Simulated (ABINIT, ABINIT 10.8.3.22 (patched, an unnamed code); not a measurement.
## Quasiparticle gap of Li2O (Fm-3m) in ABINIT

How does a plane-wave GW calculation on Li2O (Fm-3m) run from the first input to the gap?

Program: ABINIT 10.8.3.22 (patched build). Level of theory: LDA and many-body steps on it, plane waves. Results are calculated unless marked as measured.

This is a report of a sequence of runs, with most program output left out.

## (1) Starting point

Symmetry: Fm-3m, No. 225, cubic system. The conventional cell has a = 4.610 Å, b = 4.610 Å, c = 4.610 Å, α = 90.00°, β = 90.00°, γ = 90.00°. Nearest to Li lie 4 O at 2.00 Å. Nearest to O lie 8 Li at 2.00 Å. Farther neighbours and most contacts between anions are not listed.

The cell and positions come from the Crystallography Open Database and are kept as given unless a step says otherwise.

## (2) Ground state

This step: ABINIT 10.8.3.22 (patched build); DFT, LDA, plane waves, norm-conserving pseudopotentials.

The ground-state density comes first.

run.abi

```
acell 3*1.0 Angstrom
rprim 
  -0.000000000000 2.305000000000 2.305000000000
  2.305000000000 0.000000000000 2.305000000000
  2.305000000000 2.305000000000 -0.000000000000
ntypat 2
znucl 3 8
natom 3
typat 1 1 2
xred 
  0.250000000000 0.250000000000 0.250000000000
  0.750000000000 0.750000000000 0.750000000000
  0.000000000000 0.000000000000 0.000000000000
pp_dirpath "pseudos"
pseudos "Li.upf, O.upf"
ecut 36
ngkpt 8 8 8
nshiftk 1
shiftk 0 0 0
kptopt 1
chksymbreak 0
nband 11
occopt 1
tolvrs 1e-10
nstep 60
prtwf 0
optforces 0
optstress 0
indata_prefix "in"
outdata_prefix "out"
tmpdata_prefix "tmp"
```

On the command line:

```sh
$ abinit run.abi > log
```

The job ended after 17 s (1 MPI rank of Arm Neoverse V1, shared host; peak memory 0.07 GiB).

This step gave:

* total energy: -840.1576 eV
* gap: 4.840 eV
* k of the valence top: 0, 0, 0
* k of the conduction bottom: 0.5, 0.5, 0
* least direct gap: 5.306 eV

The gap is indirect, with the least direct gap 0.47 eV higher.

## (3) Bands along the symmetry lines

Levels along a band path, at the cheap level, show where the edges lie and whether the meshes to come will hold them.

run.abi

```
acell 3*1.0 Angstrom
rprim 
  -0.000000000000 2.305000000000 2.305000000000
  2.305000000000 0.000000000000 2.305000000000
  2.305000000000 2.305000000000 -0.000000000000
ntypat 2
znucl 3 8
natom 3
typat 1 1 2
xred 
  0.250000000000 0.250000000000 0.250000000000
  0.750000000000 0.750000000000 0.750000000000
  0.000000000000 0.000000000000 0.000000000000
pp_dirpath "pseudos"
pseudos "Li.upf, O.upf"
ecut 36
iscf -2
irdden 1
kptopt 0
nkpt 50
kpt 
  0.00000000 0.00000000 0.00000000
  0.06250000 0.00000000 0.06250000
  0.12500000 0.00000000 0.12500000
  0.18750000 0.00000000 0.18750000
  0.25000000 0.00000000 0.25000000
  0.31250000 0.00000000 0.31250000
  0.37500000 0.00000000 0.37500000
  0.43750000 0.00000000 0.43750000
  0.50000000 0.00000000 0.50000000
  0.51562500 0.03125000 0.51562500
  0.53125000 0.06250000 0.53125000
  0.54687500 0.09375000 0.54687500
  0.56250000 0.12500000 0.56250000
  0.57812500 0.15625000 0.57812500
  0.59375000 0.18750000 0.59375000
  0.60937500 0.21875000 0.60937500
  0.62500000 0.25000000 0.62500000
  0.37500000 0.37500000 0.75000000
  0.32812500 0.32812500 0.65625000
  0.28125000 0.28125000 0.56250000
  0.23437500 0.23437500 0.46875000
  0.18750000 0.18750000 0.37500000
  0.14062500 0.14062500 0.28125000
  0.09375000 0.09375000 0.18750000
  0.04687500 0.04687500 0.09375000
  0.00000000 0.00000000 0.00000000
  0.06250000 0.06250000 0.06250000
  0.12500000 0.12500000 0.12500000
  0.18750000 0.18750000 0.18750000
  0.25000000 0.25000000 0.25000000
  0.31250000 0.31250000 0.31250000
  0.37500000 0.37500000 0.37500000
  0.43750000 0.43750000 0.43750000
  0.50000000 0.50000000 0.50000000
  0.50000000 0.46875000 0.53125000
  0.50000000 0.43750000 0.56250000
  0.50000000 0.40625000 0.59375000
  0.50000000 0.37500000 0.62500000
  0.50000000 0.34375000 0.65625000
  0.50000000 0.31250000 0.68750000
  0.50000000 0.28125000 0.71875000
  0.50000000 0.25000000 0.75000000
  0.50000000 0.21875000 0.71875000
  0.50000000 0.18750000 0.68750000
  0.50000000 0.15625000 0.65625000
  0.50000000 0.12500000 0.62500000
  0.50000000 0.09375000 0.59375000
  0.50000000 0.06250000 0.56250000
  0.50000000 0.03125000 0.53125000
  0.50000000 0.00000000 0.50000000
istwfk *1
nband 13
nbdbuf 2
tolwfr 1e-08
nstep 40
prtwf 0
prtvol 0
indata_prefix "in"
outdata_prefix "out"
tmpdata_prefix "tmp"
```

On the command line:

```sh
$ abinit run.abi > log
```

The job ended after 12 s (1 MPI rank; peak memory 0.07 GiB).

This step gave:

- gap: 4.840 eV
- k of the valence top: 0, 0, 0
- k of the conduction bottom: 0.5, 0, 0.5
- least direct gap: 5.306 eV

The gap is 4.840 eV, as in the run before at this level.

Electronic bands along the path, in eV, zero at the top of the highest filled band; v1 is the highest filled band, c1 the lowest empty one:

```
    point      v4     v3     v2     v1    c1     c2     c3     c4
        Γ  -15.07   0.00   0.00   0.00  5.31  11.66  11.66  11.66
  halfway  -14.94  -1.06  -0.77  -0.77  6.04  12.32  12.32  13.36
        X  -14.81  -1.59  -1.43  -1.43  4.84  13.32  13.32  14.63
  halfway  -14.81  -1.66  -1.58  -1.35  5.32  12.70  13.24  14.52
        U  -14.80  -2.07  -1.52  -1.13  6.43  11.46  13.09  14.21
jump to K  -14.80  -2.07  -1.52  -1.13  6.43  11.46  13.09  14.21
  halfway  -14.93  -1.74  -0.81  -0.24  7.04  10.93  12.53  13.59
        Γ  -15.07   0.00   0.00   0.00  5.31  11.66  11.66  11.66
  halfway  -14.97  -1.57  -0.25  -0.25  6.67  11.54  12.16  12.16
        L  -14.85  -2.81  -0.46  -0.46  9.12   9.76  11.84  11.84
  halfway  -14.82  -2.50  -1.02  -0.84  7.84  10.14  12.87  13.26
        W  -14.80  -1.89  -1.51  -1.51  7.07  10.25  13.97  13.97
  halfway  -14.80  -1.67  -1.57  -1.45  5.75  11.92  13.51  14.43
        X  -14.81  -1.59  -1.43  -1.43  4.84  13.32  13.32  14.63
```

## (4) Empty states on the mesh, 4×4×4 mesh, 32 bands

The sums over transitions need many empty states on a uniform mesh; this step solves for them.

run.abi

```
acell 3*1.0 Angstrom
rprim 
  -0.000000000000 2.305000000000 2.305000000000
  2.305000000000 0.000000000000 2.305000000000
  2.305000000000 2.305000000000 -0.000000000000
ntypat 2
znucl 3 8
natom 3
typat 1 1 2
xred 
  0.250000000000 0.250000000000 0.250000000000
  0.750000000000 0.750000000000 0.750000000000
  0.000000000000 0.000000000000 0.000000000000
pp_dirpath "pseudos"
pseudos "Li.upf, O.upf"
ecut 36
ngkpt 4 4 4
nshiftk 1
shiftk 0 0 0
kptopt 1
chksymbreak 0
iscf -2
irdden 1
istwfk *1
nband 32
nbdbuf 4
tolwfr 1e-09
nstep 60
prtvol 0
indata_prefix "in"
outdata_prefix "out"
tmpdata_prefix "tmp"
```

On the command line:

```sh
$ abinit run.abi > log
```

The job ended after 7 s (1 MPI rank; peak memory 0.06 GiB).

This step gave:

```yaml
gap: 4.840 eV
k_of_the_valence_top: 0, 0, 0
k_of_the_conduction_bottom: 0.5, 0.5, 0
least_direct_gap: 5.306 eV
k_points_computed: 8
lowest_point_of_the_top_converged_band_above_the_valence_top: 45.30 eV
```

On this mesh the gap is 4.840 eV.

## (5) Screening, 4×4×4 mesh, 28 bands, screening to 119.7 eV

The RPA dielectric matrix is built and inverted for each q.

This step: RPA screening on LDA, plane waves, norm-conserving pseudopotentials.

run.abi: that of step 4 with these lines changed.

```diff
@@ -21,10 +21,11 @@
 chksymbreak 0
-iscf -2
-irdden 1
 istwfk *1
-nband 32
-nbdbuf 4
-tolwfr 1e-09
-nstep 60
-prtvol 0
+occopt 1
+irdwfk 1
+optdriver 3
+nband 28
+ecuteps 4.4
+inclvkb 2
+awtr 1
+symchi 1
 indata_prefix "in"
```

On the command line:

```sh
$ abinit run.abi > log
```

Run time: 6 s. Hardware: 1 MPI rank; peak memory 0.12 GiB.

Numbers from this step:

| Item | Value |
| --- | --- |
| ε∞ with local fields, on this mesh, along the program's q direction | 2.833 |
| the same without local fields | 3.072 |
| plasma frequency | 25.99 eV |
| plane waves in the screening matrix | 65 |

Local fields lower ε∞ by 8 %. On a Γ-centred mesh this coarse the value itself is usually too large, while a short band sum pulls it down.

## (6) Self-energy, 4×4×4 mesh, 28 bands, screening to 119.7 eV

The self-energy is evaluated for the states that the input lists, and the levels follow from it, in one-shot runs by the linearised quasiparticle equation.

This step: G0W0 on LDA, plane waves, norm-conserving pseudopotentials.

run.abi: that of step 5 with these lines changed.

```diff
@@ -24,8 +24,17 @@
 irdwfk 1
-optdriver 3
+optdriver 4
 nband 28
+gwcalctyp 0
+ecutsigx 36
+symsigma 1
+nkptgw 2
+kptgw 
+  0.0000000000 0.0000000000 0.0000000000
+  0.5000000000 0.5000000000 0.0000000000
+bdgw 
+  4 10
+  5 9
 ecuteps 4.4
-inclvkb 2
-awtr 1
-symchi 1
+irdscr 1
+ppmodel 1
 indata_prefix "in"
```

On the command line:

```sh
$ abinit run.abi > log
```

It took 3.2 s on 1 MPI rank; peak memory 0.13 GiB.

Numbers from this step:

- G0W0 gap on the points computed: 7.239 eV
- starting gap on the mesh: 4.840 eV
- k of the valence top: 0, 0, 0
- k of the conduction bottom: 0.5, 0.5, 0
- Z at the valence top: 0.791
- Z at the conduction bottom: 0.859
- least direct G0W0 gap on the computed points: 7.684 eV

The gap on the mesh goes from 4.84 eV to 7.24 eV, a correction of +2.40 eV.

Limits: finite bands, cutoff and mesh; coarse k mesh. v1 is the top filled band, c1 the lowest empty one. Levels before and after the correction, in eV, zero at the valence-band top of each column:

```
           conduction bottom  valence top
Kohn-Sham               4.84         0.00
     G0W0               7.24         0.00
```

```
                       level  energy (eV)
Kohn-Sham            Γ v3-v1        0.000
Kohn-Sham               Γ c1        5.306
Kohn-Sham            Γ c2-c4       11.659
Kohn-Sham  (0.5 0.5 0) v2-v1       -1.432
Kohn-Sham     (0.5 0.5 0) c1        4.840
Kohn-Sham  (0.5 0.5 0) c2-c3       13.316
     G0W0            Γ v3-v1        0.000
     G0W0               Γ c1        7.684
     G0W0            Γ c2-c4       14.869
     G0W0  (0.5 0.5 0) v2-v1       -1.636
     G0W0     (0.5 0.5 0) c1        7.239
     G0W0  (0.5 0.5 0) c2-c3       16.710
```

## (7) Where the time went

Times are wall times on 1 MPI rank of Arm Neoverse V1, shared host, good to a factor of about two.

```
                          step   time  share  memory (GiB)
                  ground state   17 s   37 %          0.07
bands along the symmetry lines   12 s   27 %          0.07
      empty states on the mesh    7 s   15 %          0.06
                     screening    6 s   13 %          0.12
                   self-energy  3.2 s    7 %          0.13
```

## (8) What came out

| Item | Value |
| --- | --- |
| LDA gap | 4.84 eV, indirect |
| G0W0 gap on the mesh | 7.24 eV |
| GW settings | 4×4×4 mesh, 28 bands, screening to 119.7 eV, Godby-Needs plasmon pole |
| known limits | not at the basis limit; coarse k mesh |

In words: G0W0 moves the gap on the mesh from 4.84 eV to 7.24 eV (+2.40 eV), with Z of 0.79 and 0.86 at the edges. Local fields lower the RPA ε∞ on this mesh from 3.07 to 2.83; a Γ-centred mesh this coarse tends to raise both, most where the direct gap is narrow, while a short band sum lowers them. Only 2 of the mesh's irreducible points were corrected, so a valley elsewhere could overtake. Bands and cutoff are finite, so the gap is not at the basis limit. The miss can reach some tenths of an eV and take either sign; the mesh is an error of its own. In the G0W0 run levels were corrected at 2 k points alone, so a gap called «on the mesh» is the least over those, and an edge elsewhere would be missed. The 4×4×4 mesh is coarse for this cell, which bears on the long-range parts of exchange and screening.

[Paths, hosts, dates, memory and timing lines, banners, echoed tables and standing remarks are left out of the program output.]

[Logs are printed without paths, hosts, clocks, repeated set-up lines and the standing remarks that a program may print on its own settings, such as how far it seeks lower states.]

[Runs of the session that timed out or met a known fault of the program may be left out.]

[Hosts, paths, dates, database ids (printed as entryN), source tags and the programs' standing remarks are cut or masked in the printed files.]

[G0W0 gaps are taken among the corrected bands and points alone; a level outside them can change the order at an edge.]

[Where the unnamed code stands beside ABINIT at settings called matched, ABINIT's density can come from a denser mesh and the files from another edition; pairs whose starting gaps differed by over 0.03 eV were left out, so agreement reads better than it is.]
